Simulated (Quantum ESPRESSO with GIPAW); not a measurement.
# SnS2: reducing one 33S shielding tensor by hand

A GIPAW calculation (PBEsol, plane-wave PAW, Quantum ESPRESSO with GIPAW in a patched development version; no macroscopic shape term) gives this shielding tensor, in ppm and Cartesian axes, for one S site of SnS2 (atom 3; bound to Sn3; site symmetry 3m):

```
   -146.04        0.00        0.00
      0.00     -146.04        0.00
      0.00        0.00     -427.42
```

The cell is the P6_3mc form of a database entry, atoms relaxed, static and at 0 K, with no spin-orbit coupling beside its heavy atoms.

**Task.** Find the isotropic shielding, the principal values, span and skew, and the reduced anisotropy and asymmetry.

1. The isotropic value is a third of the trace: (-146.04 − 146.04 − 427.42) / 3 = -239.8 ppm.

2. Line positions depend to first order on the symmetric part alone, (σ + σᵀ)/2, which here differs from the tensor by rounding at most. Less the isotropic value it is

```
     93.79        0.00        0.00
      0.00       93.79        0.00
      0.00        0.00     -187.59
```

3. For this traceless matrix D, let p = tr(D²)/6 = 8797 and q = det(D)/2 = -825118. With φ = arccos(q / p^(3/2)) / 3 = 60.00°, the eigenvalues are 2√p cos(φ + 120°·m): 93.8, 93.8 and -187.6. So σ11 = -427.4, σ22 = -146.0 and σ33 = -146.0 ppm.

4. Span Ω = σ33 − σ11 = 281.4 ppm. Skew κ = 3(σ_iso − σ22)/Ω = -1.00.

5. In the Haeberlen order, zz is the value farthest from σ_iso (-427.4), yy the nearest (-146.0). The reduced anisotropy is σ_zz − σ_iso = -187.6 ppm and η = (σ_yy − σ_xx)/(σ_zz − σ_iso) = 0.00. η = 0 and κ = ±1 follow from the axis through the site.

6. From the shielding alone, a static powder pattern of a rigid site is 281.4 ppm wide, with its peak 0.0 ppm from the most shielded edge; the quadrupolar coupling of this nucleus reshapes it and can swamp it.

Wall times in the study that this comes from, which may hold more runs than are used here (PBEsol, SnS2, 6 atoms, k-mesh 14×14×4, cutoff 55 Ry), all on 4 MPI ranks of Arm Neoverse V1, shared host:

| program | run | wall time |
| --- | --- | --- |
| Quantum ESPRESSO's pw.x | SCF | 2 min |
| Quantum ESPRESSO's gipaw.x | NMR shieldings | 35 min |

Each time is that of one step. Some steps read the files of earlier runs, which need not all be listed here.

[Banner, clock, file and message-heading lines were taken out of the pw.x and gipaw.x logs.]

[Logs are printed without paths, hosts, clocks, repeated set-up lines and the standing remarks that a program may print on its own settings, such as how far it seeks lower states.]

[Hosts, paths, dates, database ids (printed as entryN), source tags and the programs' standing remarks are cut or masked in the printed files.]

[This study's Quantum ESPRESSO runs used a patched development version (8.0dev).]
